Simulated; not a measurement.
# KSbO3 (R-3):V_O (site 1), thermodynamic levels from a 40-atom cell

Charge states of V_O (site 1) in KSbO3 (R-3), set against the band edges. Model: a cell of 40 host atoms with 1 O taken out.

Calculated with an electronic-structure code; place-levels on r2SCAN runs: charge-transition levels and formation energies with image-charge correction and potential alignment at the atomic sites.

### 1. The structure

The cell holds 39 atoms: 8 K, 8 Sb and 23 O. Its edges and angles: a = 10.795 Å, b = 10.795 Å, c = 6.851 Å, α = 66.8°, β = 66.8°, γ = 60.0°. It derives from KSbO3 (space group R-3). Nearest the centre at fractional (0.519, 0.417, 0.687): Sb33 at 2.00 Å, Sb3 at 2.02 Å, O19 at 2.53 Å, K21 at 2.59 Å, O6 at 2.83 Å, O18 at 2.83 Å, K2 at 2.88 Å, O37 at 2.90 Å.

As a file:

```xyz
39
Lattice="-5.3974 9.3486 0.0000 -10.7948 0.0000 0.0000 -2.6987 1.5581 6.1013" Properties=species:S:1:pos:R:3 pbc="T T T"
K    -5.3974    3.1162    5.6432
K    -5.3974    3.1162    0.4581
Sb   -8.0961    4.6743    3.0014
Sb   -2.6987    1.5581    3.0999
O    -4.3045    1.2688    1.9125
O    -6.4903    4.9636    4.1888
O    -7.5437    3.0934    1.9125
O    -3.2511    3.1390    4.1888
O    -4.3440    4.9864    1.9125
O    -6.4508    1.2460    4.1888
K   -10.7948    3.1162    5.6432
K   -10.7948    3.1162    0.4581
Sb  -13.4935    4.6743    3.0014
Sb   -8.0961    1.5581    3.0999
O    -9.7019    1.2688    1.9125
O   -11.8877    4.9636    4.1888
O   -12.9411    3.0934    1.9125
O    -8.6485    3.1390    4.1888
O    -9.7414    4.9864    1.9125
O   -11.8482    1.2460    4.1888
K    -8.0961    7.7905    5.6432
K    -8.0961    7.7905    0.4581
Sb  -10.7948    9.3486    3.0014
Sb   -5.3974    6.2324    3.0999
O    -7.0032    5.9431    1.9125
O    -9.1890    9.6378    4.1888
O   -10.2424    7.7677    1.9125
O    -5.9498    7.8133    4.1888
O    -7.0427    9.6607    1.9125
K   -13.4935    7.7905    5.6432
K   -13.4935    7.7905    0.4581
Sb  -16.1922    9.3486    3.0014
Sb  -10.7948    6.2324    3.0999
O   -12.4006    5.9431    1.9125
O   -14.5864    9.6378    4.1888
O   -15.6398    7.7677    1.9125
O   -11.3472    7.8133    4.1888
O   -12.4401    9.6607    1.9125
O   -14.5469    5.9203    4.1888
```

Screening for the image-charge correction: ε∞ = (3.46, 3.46, 2.79), ε0 = (8.47, 8.47, 6.13), computed on the host (DFPT, PBEsol).

The cell's shortest repeat is 6.9 Å.

### 2. Charge states

A transition level is the Fermi level at which two charge states cost the same, so each charge needs its own total energy, at its own relaxed structure.

Each atom starts 0.08 Å or so off its site in a random direction. Forces are taken at the zone centre alone. The cell holds 1 electron more than the neutral one, with a uniform background that keeps it neutral on the whole. The electron count is odd, so at least one spin is unpaired; this run locks the moment at 1 μB.

One of the inputs; charge, spin and start change from state to state.

qm1_M1.relax/input.yaml reads:

```yaml
crystal:
  lattice:
    - [-2.69870378, 4.67429206, -1.0e-08]
    - [-5.39740755, 0.0, 0.0]
    - [-2.69870378, 1.55809737, 6.10133521]
  atoms:
    - { symbol: K, position: [0.35836087, 0.35836087, 0.92491738] }
    - { symbol: K, position: [0.64163913, 0.64163913, 0.07508262] }
    - { symbol: Sb, position: [0.83602372, 0.83602372, 0.49192883] }
    - { symbol: Sb, position: [0.16397628, 0.16397628, 0.50807117] }
    - { symbol: O, position: [0.16696371, 0.55729748, 0.31345867] }
    - { symbol: O, position: [0.83303629, 0.44270252, 0.68654133] }
    - { symbol: O, position: [0.55729748, 0.96228014, 0.31345867] }
    - { symbol: O, position: [0.44270252, 0.03771986, 0.68654133] }
    - { symbol: O, position: [0.96228014, 0.16696371, 0.31345867] }
    - { symbol: O, position: [0.03771986, 0.83303629, 0.68654133] }
  supercell: [2, 2, 1]
  defects: [{ vacancy: 29 }]
total_charge: -1
basis:
  ecutwfc: 500
  xc_grid: 2
hamiltonian:
  xc: r2scan
kpoints:
  mp_grid: { grid: [1, 1, 1] }
magnetization:
  spin_polarized: true
  initial_magnetization: 1
  spin_locking: { lock_magnetization: hard }
scf:
  occupations: { method: fixed }
  max_iter: 80
output:
  forces: true
  charged_corrections: { epsilon: [3.46, 3.46, 2.79], static_epsilon: [8.47, 8.47, 6.13] }
relax:
  f_tol: 0.02
  max_steps: 80
  random_displacement: { amplitude: 0.08, seed: 6343 }
checkpoint:
  write: "../qm1_M1.relax.run"
  compress: false
  write_wavefunctions: true
  write_every: 100000
```

Run with:

```bash
$ dft run input.yaml --threads 4 --pin off --max-ram 6594MiB --backend cpu --events-out ev --progress --plain --runs-dir out
```

The relaxed structure is kept and the sampling changed to a 2×2×2 shifted mesh.

The run of this state that the levels use, under r2SCAN:

qm1_M1.point/input.yaml reads:

```yaml
crystal:
  checkpoint: "../qm1_M1.relax.run"
  host: checkpoint
total_charge: -1
basis:
  ecutwfc: 500
  xc_grid: 2
hamiltonian:
  xc: r2scan
kpoints:
  mp_grid: { grid: [2, 2, 2], shift: [0.5, 0.5, 0.5] }
magnetization:
  spin_polarized: true
  initial_magnetization: 1
  spin_locking: { lock_magnetization: hard }
scf:
  occupations: { method: fermi_dirac, width: 0.01 }
  max_iter: 80
output:
  forces: true
  eigenvalues: true
  charged_corrections:
    epsilon: [3.46, 3.46, 2.79]
    static_epsilon: [8.47, 8.47, 6.13]
    defect_position: [0.518517, 0.416566, 0.68707]
  eigenstates: { localisation: true }
  populations: true
  efg: {}
checkpoint:
  read: "../qm1_M1.relax.run"
  write: "../qm1_M1.point.run"
  compress: false
  write_wavefunctions: false
  write_every: 100000
```

Relaxations under r2SCAN at the zone centre alone; times on 4 threads of Arm Neoverse V2, shared host:

```csv
charge,moment (μB),occupations,outcome,steps,largest displacement against the far atoms (Å),time
−1,1,fixed,converged,8,0.27,1.8 min
0,0,fixed,converged,13,0.37,74 s
+1,1,fixed,converged,10,0.32,2 min
+2,0,fixed,converged,7,0.63,44 s
```

Single points under r2SCAN at a 2×2×2 shifted mesh; times on 4 threads of Arm Neoverse V2, shared host:

```csv
charge,moment (μB),occupations,outcome,time
−1,1,fermi-dirac,converged,2.3 min
0,0,fermi-dirac,converged,57 s
+1,1,fermi-dirac,converged,2.2 min
+2,0,fermi-dirac,converged,54 s
```

Distances (Å) from the ideal centre to the nearest atoms after relaxation with r2SCAN:

```
charge  moment (μB)       1.       2.       3.      4.      5.      6.
    −1            1  Sb 1.90  Sb 2.04   K 2.59  O 2.63  O 2.82  K 2.89
     0            0  Sb 1.80  Sb 2.33   O 2.59  K 2.60  O 2.64  O 2.76
    +1            1  Sb 2.02  Sb 2.33   O 2.34  K 2.59  O 2.66  O 2.80
    +2            0   O 1.90  Sb 2.29  Sb 2.31  K 2.60  O 2.67  O 2.81
```

### 3. place-levels, r2SCAN

A charged cell interacts with its images and the background, and its potential has another zero than the host's. place-levels removes the first by a point-charge model, screened by the static dielectric constant since the ions have relaxed around the charge, and the second by comparing potentials at atoms far from the defect.

The host is a run of the defect-free crystal in the same cutoffs, grids and k-points, so that basis and sampling errors cancel in part in the differences. The host is run in a cell of 10 atoms on a matching mesh. Its band edges are searched through the zone by a band path, so the gap is smaller than, or equal to, that on the mesh. Chemical potentials are energies per atom of O (O2 molecule), run with the same functional and cutoff.

levels.point.yaml reads:

```yaml
host:
  run: host.point.run
states: [qm1_M1.point.run, q0.point.run, qp1_M1.point.run, qp2.point.run]
geometry_from:
  qm1_M1.point.run: qm1_M1.relax.run
  q0.point.run: q0.relax.run
  qp1_M1.point.run: qp1_M1.relax.run
  qp2.point.run: qp2.relax.run
  host.point.run: host.relax.run
chemical_potentials:
  O:
    energy: -565.983079
    dataset: "<sha256 of the dataset>"
```

Run with:

```bash
$ dft place-levels levels.point.yaml -- --threads 4 --pin off --max-ram 6594MiB
```

Numbers of over 12 decimals in the logs are rounded to 6 here.

Log:

```text
[... repeated set-up lines and file paths are left out, and long positions are rounded to six places ...]
(+2/+1) 2.106 eV above the valence edge, 1.487 eV under the conduction edge; not on the lower envelope
(+1/0) 2.006 eV above the valence edge, 1.586 eV under the conduction edge; not on the lower envelope
(0/-1) 3.634 eV above the valence edge, in the conduction band
(+2/0) 2.056 eV above the valence edge, 1.537 eV under the conduction edge: charges between them are lowest nowhere
formation energy of charge +2: -0.220 eV with the Fermi level at the valence edge
formation energy of charge +1: +1.885 eV with the Fermi level at the valence edge
formation energy of charge 0: +3.892 eV with the Fermi level at the valence edge
formation energy of charge -1: +7.526 eV with the Fermi level at the valence edge
  edges by r2scan, gap 3.593 eV; the host is sampled to repeats of 20.51 Å
  the defect's cells are sampled to repeats of 20.51 Å, like sampling
  charge +2: -77431.9462 eV with its correction of +0.739 eV, at epsilon [8.47, 8.47, 6.13], aligned at sites: -0.2590 eV, mean over 28 atomic sites at or beyond 3.43 Å from the host's site at [0.5192, 0.4162, 0.6862] by the defect at [0.5185, 0.4166, [...]
  charge +1: -77424.8075 eV with its correction of +0.163 eV, at epsilon [8.47, 8.47, 6.13], aligned at sites: -0.1516 eV, mean over 28 atomic sites at or beyond 3.43 Å from the host's site at [0.5192, 0.4162, 0.6862] by the defect at [0.5185, 0.4166, [...]
  charge 0: +0.000 eV for its dipole among its images, +0.113 omitted
  charge -1: -77409.1015 eV with its correction of +0.308 eV, at epsilon [8.47, 8.47, 6.13], aligned at sites: +0.0063 eV, mean over 28 atomic sites at or beyond 3.43 Å from the host's site at [0.5192, 0.4162, 0.6862] by the defect at [0.5185, 0.4166, [...]
  of states[3] (qp2.point.run): how wide its charge is, is not read beside other atoms or cores, and a band state would take no correction. [...]
  of states[2] (qp1_M1.point.run): how wide its charge is, is not read beside other atoms or cores, and a band state would take no correction. [...]
  of states[1] (q0.point.run): its alignment with the host at atomic sites is doubtful: the mean over the far sites moves by -0.0882 eV from their farther parts to their nearer, more than 0.05 eV. [...]
  of states[0] (qm1_M1.point.run): how wide its charge is, is not read beside other atoms or cores, and a band state would take no correction. [...]
```

Wall time 0.19 s (4 threads of Arm Neoverse V2, shared host).

Levels between the charges placed, in eV above the valence top:

```
        gap (eV)  (+2/+1)  (+1/0)  (0/−1)
r2SCAN      3.59     2.11    2.01    3.63
```

Corrections by state:

| charge | moment (μB) | image terms and alignment (eV) | band filling (eV) | ε used | over the lowest of its charge, as the program ranks them, band filling apart (eV) |
| --- | --- | --- | --- | --- | --- |
| +2 | 0.0 | 0.739 | - | principal values (6.13, 8.47, 8.47) | 0.000 |
| +1 | 1.0 | 0.163 | - | principal values (6.13, 8.47, 8.47) | 0.000 |
| 0 | 0.0 | 0.000 | - | - | 0.000 |
| −1 | 1.0 | 0.308 | - | principal values (6.13, 8.47, 8.47) | 0.000 |

From the program's caveats on the states, each cut to its opening words:

- charge +2, +1 (1 μB), −1 (1 μB): how wide its charge is, is not read beside other atoms or cores, and a band state would take no correction
- charge +2: the far atoms show a dipole or second moment of the defect's charge, for which the correction takes or leaves out 0.216 eV: further moments aren't read, and [...]
- charge +2: its displacements don't fall off away from the defect: farther atoms stand 0.096 Å off the host's places
- charge +1 (1 μB): the host's ions (past the first shell or, of a walk that freed a part, those that it held) aren't shown at rest: they stand up to 0.205 Å off their sites, 0.65 [...]
- charge +1 (1 μB): the far atoms show a dipole or second moment of the defect's charge, for which the correction takes or leaves out 0.103 eV: further moments aren't read, and [...]
- charge +1 (1 μB): its displacements don't fall off away from the defect: farther atoms stand 0.055 Å off the host's places
- charge +1 (1 μB), −1 (1 μB): flagged: stability check not made
- charge 0: its alignment with the host at atomic sites is doubtful: the mean over the far sites moves by -0.0882 eV from their farther parts to their nearer, more than [...]
- charge 0: the far atoms show a dipole or second moment of the defect's charge, for which the correction takes or leaves out 0.113 eV: further moments aren't read, and [...]
- charge 0: its displacements don't fall off away from the defect: farther atoms stand 0.097 Å off the host's places
- charge −1 (1 μB): its displacements don't fall off away from the defect: farther atoms stand 0.089 Å off the host's places

Chemical potentials of the elements' reference phases, run alike. Formation energy by charge state (elemental references; gap 3.59 eV):

```
charge  at valence top (eV)  at conduction bottom (eV)  correction included (eV)
    +2                -0.22                       6.97                      0.74
    +1                 1.89                       5.48                      0.16
     0                 3.89                       3.89                      0.00
    −1                 7.53                       3.93                      0.31
```

```csv
Fermi level (eV),lowest formation energy (eV)
0.00,-0.22
0.33,0.43
0.65,1.09
0.98,1.74
1.31,2.39
1.63,3.04
1.96,3.70
2.29,3.89
2.61,3.89
2.94,3.89
3.27,3.89
3.59,3.89
```

The lowest state changes at 2.06 eV (+2/0) above the valence top. The step +2/0 skips a computed charge state: negative-U behaviour.

### 4. Effect of the sampling

The relaxations' own energies give the levels at their sampling, for comparison.

levels.relax_mesh.yaml reads:

```yaml
host:
  run: host.relax.run
states: [qm1_M1.relax.run, q0.relax.run, qp1_M1.relax.run, qp2.relax.run]
chemical_potentials:
  O:
    energy: -565.983079
    dataset: "<sha256 of the dataset>"
```

Run with:

```bash
$ dft place-levels levels.relax_mesh.yaml -- --threads 4 --pin off --max-ram 6594MiB
```

Log:

```text
[...]
(0/-1) 3.658 eV above the valence edge, in the conduction band
[...]
formation energy of charge +2: -0.203 eV with the Fermi level at the valence edge
formation energy of charge +1: +1.723 eV with the Fermi level at the valence edge
formation energy of charge 0: +3.616 eV with the Fermi level at the valence edge
formation energy of charge -1: +7.274 eV with the Fermi level at the valence edge
  edges by r2scan, gap 3.587 eV; the host is sampled to repeats of 6.85 Å
[... the lines on each state left out ...]
```

It took 0.1 s on 4 threads.

Levels between neighbouring charges, in eV above the valence top:

```csv
,gap (eV),(+2/+1),(+1/0),(0/−1)
the zone centre alone,3.59,1.93,1.89,3.66
a 2×2×2 shifted mesh,3.59,2.11,2.01,3.63
```

Going from the zone centre alone to a 2×2×2 shifted mesh moves the levels that carry no band-filling term by up to 0.18 eV and formation energies against the elements by up to 0.28 eV.

### 5. What a wrong or other choice does

In this try the input is made faulty on purpose, to show what that does.

A choice is tested by changing it alone.

levels.try0.yaml is levels.point.yaml with these lines changed:

```diff
+epsilon: 1.0001
+static_epsilon: 1.0001
```

Run with:

```bash
$ dft place-levels levels.try0.yaml -- --threads 4 --pin off --max-ram 6594MiB
```

Log:

```text
(+2/+1) 0.812 eV beneath the valence edge (-1.907 eV without the band-filling correction), in the valence band
(+1/0) 0.678 eV above the valence edge, 2.915 eV under the conduction edge
(0/-1) 4.046 eV above the valence edge (+4.966 eV without the band-filling correction), in the conduction band
formation energy of charge +2: +4.026 eV with the Fermi level at the valence edge
formation energy of charge +1: +3.214 eV with the Fermi level at the valence edge
formation energy of charge 0: +3.892 eV with the Fermi level at the valence edge
formation energy of charge -1: +7.938 eV with the Fermi level at the valence edge
  edges by r2scan, gap 3.593 eV; the host is sampled to repeats of 20.51 Å
[... the lines on each state left out ...]
```

It took 0.18 s on 4 threads of Arm Neoverse V2, shared host.

The change: no screening of the image charge.

Levels in eV above the valence top; the changed ones are not the defect's:

```csv
,gap (eV),(+2/+1),(+1/0),(0/−1)
changed,3.59,-0.81,0.68,4.05
as set up,3.59,2.11,2.01,3.63
```

The largest shift is 2.92 eV, band-filling terms included.

### 6. What came out

```json
{"gap of the host": "3.59 eV (r2SCAN)", "level (plus 2/plus 1)": "2.11 eV above the valence top, not a change between lowest states", "level (plus 1/0)": "2.01 eV above the valence top, not a change between lowest states", "level (0/minus 1)": "3.63 eV above the valence top, past the conduction bottom", "level (plus 2/0)": "2.06 eV above the valence top", "lowest of the charges placed, just above the valence top (0.02 eV)": "+2", "lowest of the charges placed, just below the conduction bottom (0.02 eV)": "0", "lowest formation energy at mid-gap of the charges run, elemental references": "3.37 eV"}
```

What this shows: Of the charges placed (−1, 0, +1 and +2), the lowest changes at 2.06 eV (+2/0) above the valence top, in a gap of 3.59 eV. (+2/0) passes over charge +1, which lies 0.05 eV above the two there; a lower structure or spin state of it, if missed, would change that. (0/−1) lies 0.04 eV from a band edge, less than the doubt on such levels. Charges above +2 were not placed, so these runs say nothing of levels that involve them. States placed: +2 at 0 μB; +1 at 1 μB; 0 at 0 μB; −1 at 1 μB. Other spin states or structures, where not listed, weren't placed. Going from the zone centre alone to a 2×2×2 shifted mesh moves the levels that carry no band-filling term by up to 0.18 eV and formation energies against the elements by up to 0.28 eV. The program doubts the alignment of potentials for at least one state, a sign that the cell is small. What this leaves open: the images are only 6.9 Å apart; r2SCAN makes the gap too small and tends to spread out bound carriers; where a gas molecule sets a chemical potential or the host's formation energy, its binding is uncorrected; spin–orbit coupling, which can matter with heavy atoms, is left out; force components of up to 0.41 eV/Å remain in a run at the final settings.

[Logs are printed without paths, hosts, clocks, repeated set-up lines and the standing remarks that a program may print on its own settings, such as how far it seeks lower states.]

[Hosts, paths, dates, database ids (printed as entryN), source tags and the programs' standing remarks are cut or masked in the printed files.]

[Where a table of states has a column of steps, it counts the stored structures, which are thinned; the runs took as many ionic steps or more.]

[A defect's name tells the site on which it was built; relaxed atoms can leave that site.]

[For some hosts the program warned that the k-mesh of the response run may be too coarse for force constants and the static dielectric constant; such warnings are not shown here.]
